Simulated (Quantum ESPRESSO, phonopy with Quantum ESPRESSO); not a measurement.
# KBr (Pm-3m): linear response and finite displacements, part 2 of 4

Do displaced supercells give the phonons of KBr (Pm-3m) that linear response gives?

Quantum ESPRESSO 7.5; DFT LDA, scalar-relativistic, plane waves, JTH PAW pseudopotentials.

So far. Step 2 (A probe with smearing): A gap of 3.5 eV opens on this mesh, so the crystal is taken as an insulator; the start stands at -2.6 GPa. Step 4 (Ground state): The cell stands at 0.01 GPa, close enough for phonons. The relaxed cell has a = 3.833 Å (conventional setting).

**5. Linear response on the mesh**

Linear response treats each wavevector in the unit cell, with no supercell; the 2×2×2 mesh fixes the range of the force constants to be had.

Input file ph.in:

```
phonons
&inputph
   prefix = 'x'
   outdir = './tmp'
   fildyn = 'x.dyn'
   tr2_ph = 1.0d-18
   epsil = .true.
   ldisp = .true.
   nq1 = 2
   nq2 = 2
   nq3 = 2
/
```

Started as:

```sh
$ OMP_NUM_THREADS=1 mpirun -n 4 ph.x -nk 4 -in ph.in > ph.out
```

Numbers of over 12 decimals in the logs are rounded to 6 here.

Output:

```text
[banners, grids, parts of the stress and lines that vanish by symmetry left out]
[banner, memory and clock lines left out]
Program PHONON v.7.5

     ./tmp/x.save/

     file K.upf: wavefunction(s)  3S 4S 3P 4P 0D renormalized
     file Br.upf: wavefunction(s)  4S 0S 4P 0P renormalized

     IMPORTANT: XC functional enforced from input :
     Exchange-correlation= PW
                           (   1   4   0   0   0   0   0)
     Any further DFT definition will be discarded
     Please, verify this is what you really want

     G-vector sticks info

     Check: negative core charge=   -0.000017

     negative rho (up, down):  4.301E-05 0.000E+00
     Reading collected, re-writing distributed wavefunctions in ./tmp/

     Dynamical matrices for ( 2, 2, 2)  uniform grid of q-points
     (   4 q-points):
       N         xq(1)         xq(2)         xq(3)
       1   0.000000000   0.000000000   0.000000000
       2   0.000000000   0.000000000  -0.500000000
[...]
Number and degeneracy of irreps per q-point
       N         xq(1)         xq(2)         xq(3)   N irreps
       1   0.000000000   0.000000000   0.000000000       2
        3   3
       2   0.000000000   0.000000000  -0.500000000       4
[...]
3   0.000000000  -0.500000000  -0.500000000       4
[...]
4  -0.500000000  -0.500000000  -0.500000000       2
        3   3

     Calculation of q =    0.0000000   0.0000000   0.0000000

     phonons

     bravais-lattice index     =            0
     lattice parameter (alat)  =       7.2427  a.u.
     unit-cell volume          =     379.9353 (a.u.)^3
     number of atoms/cell      =            2
     number of atomic types    =            2
     kinetic-energy cut-off    =      40.0000  Ry
     charge density cut-off    =     200.0000  Ry
     convergence threshold     =      1.0E-18
     beta                      =       0.7000
     number of iterations used =            4
     Exchange-correlation= PW
                           (   1   4   0   0   0   0   0)

     celldm(1)=    7.24275  celldm(2)=    0.00000  celldm(3)=    0.00000
     celldm(4)=    0.00000  celldm(5)=    0.00000  celldm(6)=    0.00000

     crystal axes: (cart. coord. in units of alat)
               a(1) = (  1.0000  0.0000  0.0000 )
               a(2) = (  0.0000  1.0000  0.0000 )
               a(3) = (  0.0000  0.0000  1.0000 )

     reciprocal axes: (cart. coord. in units 2 pi/alat)
               b(1) = (  1.0000  0.0000  0.0000 )
               b(2) = (  0.0000  1.0000  0.0000 )
               b(3) = (  0.0000  0.0000  1.0000 )

     Atoms inside the unit cell:

     Cartesian axes

     site n.  atom      mass           positions (alat units)
        1  K      39.0983   tau(    1) = (    0.00000    0.00000    0.00000  )
        2  Br     79.9040   tau(    2) = (    0.50000    0.50000    0.50000  )

     Computing dynamical matrix for
                    q = (   0.0000000   0.0000000   0.0000000 )

     49 Sym.Ops. (with q -> -q+G )

     G cutoff =  265.7521  (  18037 G-vectors)     FFT grid: ( 36, 36, 36)
     G cutoff =  212.6017  (  13037 G-vectors)  smooth grid: ( 30, 30, 30)
     number of k points=    20

     PseudoPot. # 1 for K  read from file:
     ./pseudo/K.upf
     Pseudo is Projector augmented-wave + core cor, Zval =  9.0
     Shape of augmentation charge: SINC**2

     PseudoPot. # 2 for Br read from file:
     ./pseudo/Br.upf
     Pseudo is Projector augmented-wave + core cor, Zval =  7.0
     Shape of augmentation charge: BESSEL

     Mode symmetry, O_h (m-3m)  point group:

     Electric field:
     Dielectric constant
     Born effective charges in two ways

     Atomic displacements:
     There are    2 irreducible representations

     Representation     1      3 modes -  To be done

     Representation     2      3 modes -  To be done

     Alpha used in Ewald sum =   2.0000

     negative rho (up, down):  4.301E-05 0.000E+00

     Electric Fields Calculation

      thresh= 1.000E-02 alpha_mix =  0.700 |ddv_scf|^2 =  2.477E-07

      [... iterations left out ...]
      thresh= 5.037E-10 alpha_mix =  0.700 |ddv_scf|^2 =  3.014E-19

     End of electric fields calculation

          Dielectric constant in cartesian axis

          (       3.147080658       0.000000000       0.000000000 )
          (       0.000000000       3.147080658       0.000000000 )
          (       0.000000000       0.000000000       3.147080658 )

          Effective charges (d Force / dE) in cartesian axis without acoustic sum rule applied (asr)

           atom    1  K     Mean Z*:        1.19606
      Ex  (        1.19606        0.00000        0.00000 )
      Ey  (        0.00000        1.19606        0.00000 )
      Ez  (        0.00000        0.00000        1.19606 )
           atom    2  Br    Mean Z*:       -1.20316
      Ex  (       -1.20316        0.00000        0.00000 )
      Ey  (        0.00000       -1.20316        0.00000 )
      Ez  (        0.00000        0.00000       -1.20316 )

          Effective charges Sum: Mean:       -0.00710
             -0.00710        0.00000        0.00000
              0.00000       -0.00710        0.00000
              0.00000        0.00000       -0.00710

          Effective charges (d Force / dE) in cartesian axis with asr applied:
           atom    1  K     Mean Z*:        1.19961
      E*x (        1.19961        0.00000        0.00000 )
      E*y (        0.00000        1.19961        0.00000 )
      E*z (        0.00000        0.00000        1.19961 )
           atom    2  Br    Mean Z*:       -1.19961
      E*x (       -1.19961        0.00000        0.00000 )
      E*y (        0.00000       -1.19961        0.00000 )
      E*z (        0.00000        0.00000       -1.19961 )

     Representation #   1 modes #   1   2   3

     Self-consistent Calculation

[...]
[... iterations left out ...]
[...]
End of self-consistent calculation

     Convergence has been achieved

     Representation #   2 modes #   4   5   6

     Self-consistent Calculation

[...]
End of self-consistent calculation

     Convergence has been achieved

     Number of q in the star =    1
     List of q in the star:
[...]
Dielectric constant in cartesian axis

          (       3.147080658       0.000000000       0.000000000 )
          (       0.000000000       3.147080658       0.000000000 )
          (       0.000000000       0.000000000       3.147080658 )

          Effective charges (d Force / dE) in cartesian axis without acoustic sum rule applied (asr)

           atom    1  K     Mean Z*:        1.19606
      Ex  (        1.19606        0.00000        0.00000 )
      Ey  (        0.00000        1.19606        0.00000 )
      Ez  (        0.00000        0.00000        1.19606 )
           atom    2  Br    Mean Z*:       -1.20316
      Ex  (       -1.20316        0.00000        0.00000 )
      Ey  (        0.00000       -1.20316        0.00000 )
      Ez  (        0.00000        0.00000       -1.20316 )

          Effective charges Sum: Mean:       -0.00710
             -0.00710        0.00000        0.00000
              0.00000       -0.00710        0.00000
              0.00000        0.00000       -0.00710

          Effective charges (d Force / dE) in cartesian axis with asr applied:
           atom    1  K     Mean Z*:        1.19961
      E*x (        1.19961        0.00000        0.00000 )
      E*y (        0.00000        1.19961        0.00000 )
      E*z (        0.00000        0.00000        1.19961 )
           atom    2  Br    Mean Z*:       -1.19961
      E*x (       -1.19961        0.00000        0.00000 )
      E*y (        0.00000       -1.19961        0.00000 )
      E*z (        0.00000        0.00000       -1.19961 )

          Effective charges (d P / du) in cartesian axis

           atom      1K
      Px  (        1.19606        0.00000        0.00000 )
      Py  (        0.00000        1.19606        0.00000 )
      Pz  (        0.00000        0.00000        1.19606 )
           atom      2Br
      Px  (       -1.20316        0.00000        0.00000 )
      Py  (        0.00000       -1.20316        0.00000 )
      Pz  (        0.00000        0.00000       -1.20316 )

     Diagonalizing the dynamical matrix

     q = (    0.000000000   0.000000000   0.000000000 )

 **************************************************************************
     freq (    1) =       0.044545 [THz] =       1.485856 [cm-1]
     freq (    2) =       0.044545 [THz] =       1.485856 [cm-1]
     freq (    3) =       0.044545 [THz] =       1.485856 [cm-1]
     freq (    4) =       3.185651 [THz] =     106.261896 [cm-1]
     freq (    5) =       3.185651 [THz] =     106.261896 [cm-1]
     freq (    6) =       3.185651 [THz] =     106.261896 [cm-1]
 **************************************************************************

     Mode symmetry, O_h (m-3m)  point group:

     freq (   1-   3) =          1.5  [cm-1]   --> T_1u G_15  G_4- I
     freq (   4-   6) =        106.3  [cm-1]   --> T_1u G_15  G_4- I

     Calculation of q =    0.0000000   0.0000000  -0.5000000
     [... set-up and bands at k+q left out ...]

     Mode symmetry, D_4h(4/mmm) point group:

     Atomic displacements:
     There are    4 irreducible representations

[...]
Message from routine init_vloc:
     Interpolation table for Vloc re-allocated

     Alpha used in Ewald sum =   2.0000

     negative rho (up, down):  4.301E-05 0.000E+00

     Representation #   1 mode #   1

[...]
Convergence has been achieved

     Representation #   2 modes #   2   3

[...]
Convergence has been achieved

     Representation #   3 mode #   4

[...]
Convergence has been achieved

     Representation #   4 modes #   5   6

[...]
Convergence has been achieved

     Number of q in the star =    3
     List of q in the star:
[...]
Diagonalizing the dynamical matrix

     q = (    0.000000000   0.000000000  -0.500000000 )

[...]
freq (    1) =       1.732553 [THz] =      57.791763 [cm-1]
     freq (    2) =       1.732553 [THz] =      57.791763 [cm-1]
     freq (    3) =       2.443003 [THz] =      81.489814 [cm-1]
     freq (    4) =       2.443003 [THz] =      81.489814 [cm-1]
     freq (    5) =       3.314497 [THz] =     110.559716 [cm-1]
     freq (    6) =       4.706465 [THz] =     156.990759 [cm-1]
[...]
Mode symmetry, D_4h(4/mmm) point group:

     freq (   1-   2) =         57.8  [cm-1]   --> E_g  X_5  M_5
     freq (   3-   4) =         81.5  [cm-1]   --> E_u  X_5' M_5'
     freq (   5-   5) =        110.6  [cm-1]   --> A_1g X_1  M_1
     freq (   6-   6) =        157.0  [cm-1]   --> A_2u X_4' M_4'

     Calculation of q =    0.0000000  -0.5000000  -0.5000000
     [... set-up and bands at k+q left out ...]

     Mode symmetry, D_4h(4/mmm) point group:

     Atomic displacements:
     There are    4 irreducible representations

[...]
Alpha used in Ewald sum =   2.0000

     negative rho (up, down):  4.301E-05 0.000E+00

     Representation #   1 mode #   1

[...]
Convergence has been achieved

     Representation #   2 mode #   2

[...]
Convergence has been achieved

     Representation #   3 modes #   3   4

[...]
Convergence has been achieved

     Representation #   4 modes #   5   6

[...]
Convergence has been achieved

     Number of q in the star =    3
     List of q in the star:
[...]
3  -0.500000000   0.000000000  -0.500000000

     Diagonalizing the dynamical matrix

     q = (    0.000000000  -0.500000000  -0.500000000 )

[...]
freq (    1) =       1.479333 [THz] =      49.345226 [cm-1]
     freq (    2) =       2.285174 [THz] =      76.225185 [cm-1]
     freq (    3) =       2.564151 [THz] =      85.530884 [cm-1]
     freq (    4) =       2.564151 [THz] =      85.530884 [cm-1]
     freq (    5) =       3.905883 [THz] =     130.286224 [cm-1]
     freq (    6) =       3.905883 [THz] =     130.286224 [cm-1]
[...]
Mode symmetry, D_4h(4/mmm) point group:

     freq (   1-   1) =         49.3  [cm-1]   --> B_1u X_2' M_2'
     freq (   2-   2) =         76.2  [cm-1]   --> A_2u X_4' M_4'
     freq (   3-   4) =         85.5  [cm-1]   --> E_u  X_5' M_5'
     freq (   5-   6) =        130.3  [cm-1]   --> E_u  X_5' M_5'

     Calculation of q =   -0.5000000  -0.5000000  -0.5000000
     [... set-up and bands at k+q left out ...]

     Mode symmetry, O_h (m-3m)  point group:

     Atomic displacements:
     There are    2 irreducible representations

     Representation     1      3 modes -  To be done

     Representation     2      3 modes -  To be done

     Alpha used in Ewald sum =   2.0000

     negative rho (up, down):  4.301E-05 0.000E+00

     Representation #   1 modes #   1   2   3

     Self-consistent Calculation

[...]
[... iterations left out ...]
[...]
End of self-consistent calculation

     Convergence has been achieved

     Representation #   2 modes #   4   5   6

     Self-consistent Calculation

      thresh= 1.000E-02 alpha_mix =  0.700 |ddv_scf|^2 =  2.082E-06

      [... iterations left out ...]
      thresh= 2.603E-10 alpha_mix =  0.700 |ddv_scf|^2 =  7.783E-21

     End of self-consistent calculation

     Convergence has been achieved

     Number of q in the star =    1
     List of q in the star:
          1  -0.500000000  -0.500000000  -0.500000000

     Diagonalizing the dynamical matrix

     q = (   -0.500000000  -0.500000000  -0.500000000 )

 **************************************************************************
     freq (    1) =       2.892522 [THz] =      96.484152 [cm-1]
     freq (    2) =       2.892522 [THz] =      96.484152 [cm-1]
     freq (    3) =       2.892522 [THz] =      96.484152 [cm-1]
     freq (    4) =       3.527657 [THz] =     117.669984 [cm-1]
     freq (    5) =       3.527657 [THz] =     117.669984 [cm-1]
     freq (    6) =       3.527657 [THz] =     117.669984 [cm-1]
 **************************************************************************

     Mode symmetry, O_h (m-3m)  point group:

     freq (   1-   3) =         96.5  [cm-1]   --> T_2g G_25' G_5+
     freq (   4-   6) =        117.7  [cm-1]   --> T_1u G_15  G_4-
```

Elapsed: 51 s, on 4 MPI ranks of AMD EPYC 9R45, shared host; 3.4 min of CPU time.

This step gave:

* miss of the charge sum rule: 0.007100 e
* largest acoustic frequency at the zone centre before the sum rule: 1.49 cm⁻¹
* highest optical zone-centre mode (no LO-TO term): 106.3 cm⁻¹
* lowest optical zone-centre mode: 106.3 cm⁻¹
* mean high-frequency dielectric constant: 3.147
* largest Born charge in size (third of the trace): 1.203 e
* lowest mode on the q mesh (acoustic ones at the zone centre apart): 49.35 cm⁻¹

Frequencies (cm⁻¹) at each irreducible wavevector; negative means imaginary. Frequencies by wavevector:

| q (fractions) | star | mode 1 | mode 2 | mode 3 | mode 4 | mode 5 | mode 6 |
| --- | --- | --- | --- | --- | --- | --- | --- |
| 0 0 0 | 1 | 1.49 | 1.49 | 1.49 | 106.3 | 106.3 | 106.3 |
| 0 0 -0.5 | 3 | 57.79 | 57.79 | 81.49 | 81.49 | 110.6 | 157 |
| 0 -0.5 -0.5 | 3 | 49.35 | 76.23 | 85.53 | 85.53 | 130.3 | 130.3 |
| -0.5 -0.5 -0.5 | 1 | 96.48 | 96.48 | 96.48 | 117.7 | 117.7 | 117.7 |

Born charge (rows field, columns displacement), before the sum rule (e), principal values of the symmetric part by kind of site:

| atom | atoms with these values | low | middle | high | mean |
| --- | --- | --- | --- | --- | --- |
| K1 | 1 | 1.20 | 1.20 | 1.20 | 1.20 |
| Br2 | 1 | -1.20 | -1.20 | -1.20 | -1.20 |

In full for Br2:

```
-1.20  0.00  0.00
 0.00 -1.20  0.00
 0.00  0.00 -1.20
```

High-frequency dielectric tensor:

```
3.15 0.00 0.00
0.00 3.15 0.00
0.00 0.00 3.15
```

The acoustic modes at Γ come out as far as 1.5 cm⁻¹ from zero, where they should vanish, a small numerical error; the Born charges miss their sum rule by 0.0071 e, which is good.

**6. Fourier transform to real space**

The dynamical matrices of the mesh are Fourier-transformed to force constants in real space, after the long-range dipole part is taken out.

Input file q2r.in:

```
&input
   fildyn = 'x.dyn'
   zasr = 'crystal'
   flfrc = 'x.fc'
/
```

Started as:

```sh
$ q2r.x < q2r.in > q2r.out
```

Output:

```text
[banners, grids, parts of the stress and lines that vanish by symmetry left out]
[banner, memory and clock lines left out]
Program Q2R v.7.5

  reading grid info from file x.dyn0

  reading force constants from file x.dyn1
 macroscopic fields = T
   3.14708   0.00000   0.00000
   0.00000   3.14708   0.00000
[...]
na=            1
[...]
na=            2
[...]
0.00000  -1.20316   0.00000
   0.00000   0.00000  -1.20316
  Norm of the difference between old and new effective charges:    0.00870145
  alpha Ewald:    1.328760
  nqs=            1
 q=   0.00000000  0.00000000  0.00000000
  reading force constants from file x.dyn2
  alpha Ewald:    1.328760
  nqs=            3
 q=   0.00000000  0.00000000 -0.50000000
[...]
reading force constants from file x.dyn3
  alpha Ewald:    1.328760
  nqs=            3
[...]
q=  -0.50000000  0.00000000 -0.50000000
  reading force constants from file x.dyn4
  alpha Ewald:    1.328760
  nqs=            1
 q=  -0.50000000 -0.50000000 -0.50000000

      q-space grid ok, #points =    8

      fft-check success (sum of imaginary terms < 10^-12)
```

Wall time 0.6 s (1 thread).

**7. Interpolated phonon bands**

From the force constants any wavevector is cheap; points of the mesh come back as solved, but for the sum rule and, in polar crystals, the LO-TO term at Γ; the rest is interpolation.

Input file matdyn.in:

```
&input
   asr = 'crystal'
   flfrc = 'x.fc'
   flfrq = 'x.freq'
   flvec = 'x.modes'
   q_in_band_form = .true.
   q_in_cryst_coord = .true.
/
8
  0.0000000   0.0000000   0.0000000  12  ! GAMMA
  0.0000000   0.5000000   0.0000000  12  ! X
  0.5000000   0.5000000   0.0000000  12  ! M
  0.0000000   0.0000000   0.0000000  12  ! GAMMA
  0.5000000   0.5000000   0.5000000  12  ! R
  0.0000000   0.5000000   0.0000000   1  ! X
  0.5000000   0.5000000   0.5000000  12  ! R
  0.5000000   0.5000000   0.0000000   1  ! M
```

Started as:

```sh
$ matdyn.x -in matdyn.in > matdyn.out
```

Output:

```text
[banner, memory and clock lines left out]
Program MATDYN v.7.5

 mass for atomic type   1 not given; uses mass from file x.fc
 mass for atomic type   2 not given; uses mass from file x.fc
 Norm of the difference between old and new effective charges:    4.254e-17

 Norm of the difference between old and new force-constants:   1.30176e-05
```

Run time: 0.62 s. Hardware: 1 thread.

Numbers from this step:

```yaml
lowest_frequency_on_the_path: 0 cm⁻¹
```

Matdyn.x, sum rule crystal. Phonon branches along the path, in cm⁻¹:

| point | branch 1 | branch 2 | branch 3 | branch 4 | branch 5 | branch 6 |
| --- | --- | --- | --- | --- | --- | --- |
| Γ | 0 | 0 | 0 | 106 | 106 | 163 |
| halfway | 34 | 34 | 74 | 97 | 97 | 162 |
| X | 58 | 58 | 82 | 82 | 111 | 157 |
| halfway | 54 | 79 | 79 | 92 | 115 | 141 |
| M | 49 | 76 | 86 | 86 | 130 | 130 |
| halfway | 42 | 60 | 88 | 90 | 122 | 138 |
| Γ | 0 | 0 | 0 | 106 | 106 | 163 |
| halfway | 66 | 66 | 91 | 112 | 112 | 124 |
| R | 96 | 96 | 96 | 118 | 118 | 118 |
| halfway | 77 | 77 | 89 | 98 | 115 | 132 |
| X | 58 | 58 | 82 | 82 | 111 | 157 |
| jump to R | 96 | 96 | 96 | 118 | 118 | 118 |
| halfway | 77 | 89 | 89 | 99 | 125 | 125 |
| M | 49 | 76 | 86 | 86 | 130 | 130 |

The phonon branches as a text plot (rows in cm⁻¹):

```
    159 |********               *****                    *
    153 |        **           **     *                 **
    146 |          *         *
    139 |           *                 *              **
    132 |            *****  *          *            *          **
    125 |            **  ****           *        ***        ***
    119 |           *        *           ***********      **
    112 |      *****          ***    ******     **  ****** *
    105 |***                    *****             **        *
     98 |   * *           *** **              **    *     *  *
     92 |    *     ***   *   *          ******* *******    ****
     85 |    ****** ****** **          *   *      **   ***  * ***
     78 |        **********  *            *        **        * **
     71 |   *              *          *  *           **
     64 |        **         * *         *             **      *
     58 |      *****                 * *               ***
     51 |  *  *     ******** * *                               **
     44 |                   * *       *
     37 |    *               *  *   **
     31 |   *                 **
     24 | **                   **  **
     17 |                       **
     10 |**                      * *
      3 |*                        *
         Γ      X      M          Γ            R        X|R     M
```

All branches are real along the path.

(Part 2 of 4 ends here.)

[Host names and launcher messages were left out of these logs when they were recorded.]

[Logs are printed without paths, hosts, clocks, repeated set-up lines and the standing remarks that a program may print on its own settings, such as how far it seeks lower states.]

[Hosts, paths, dates, database ids (printed as entryN), source tags and the programs' standing remarks are cut or masked in the printed files.]
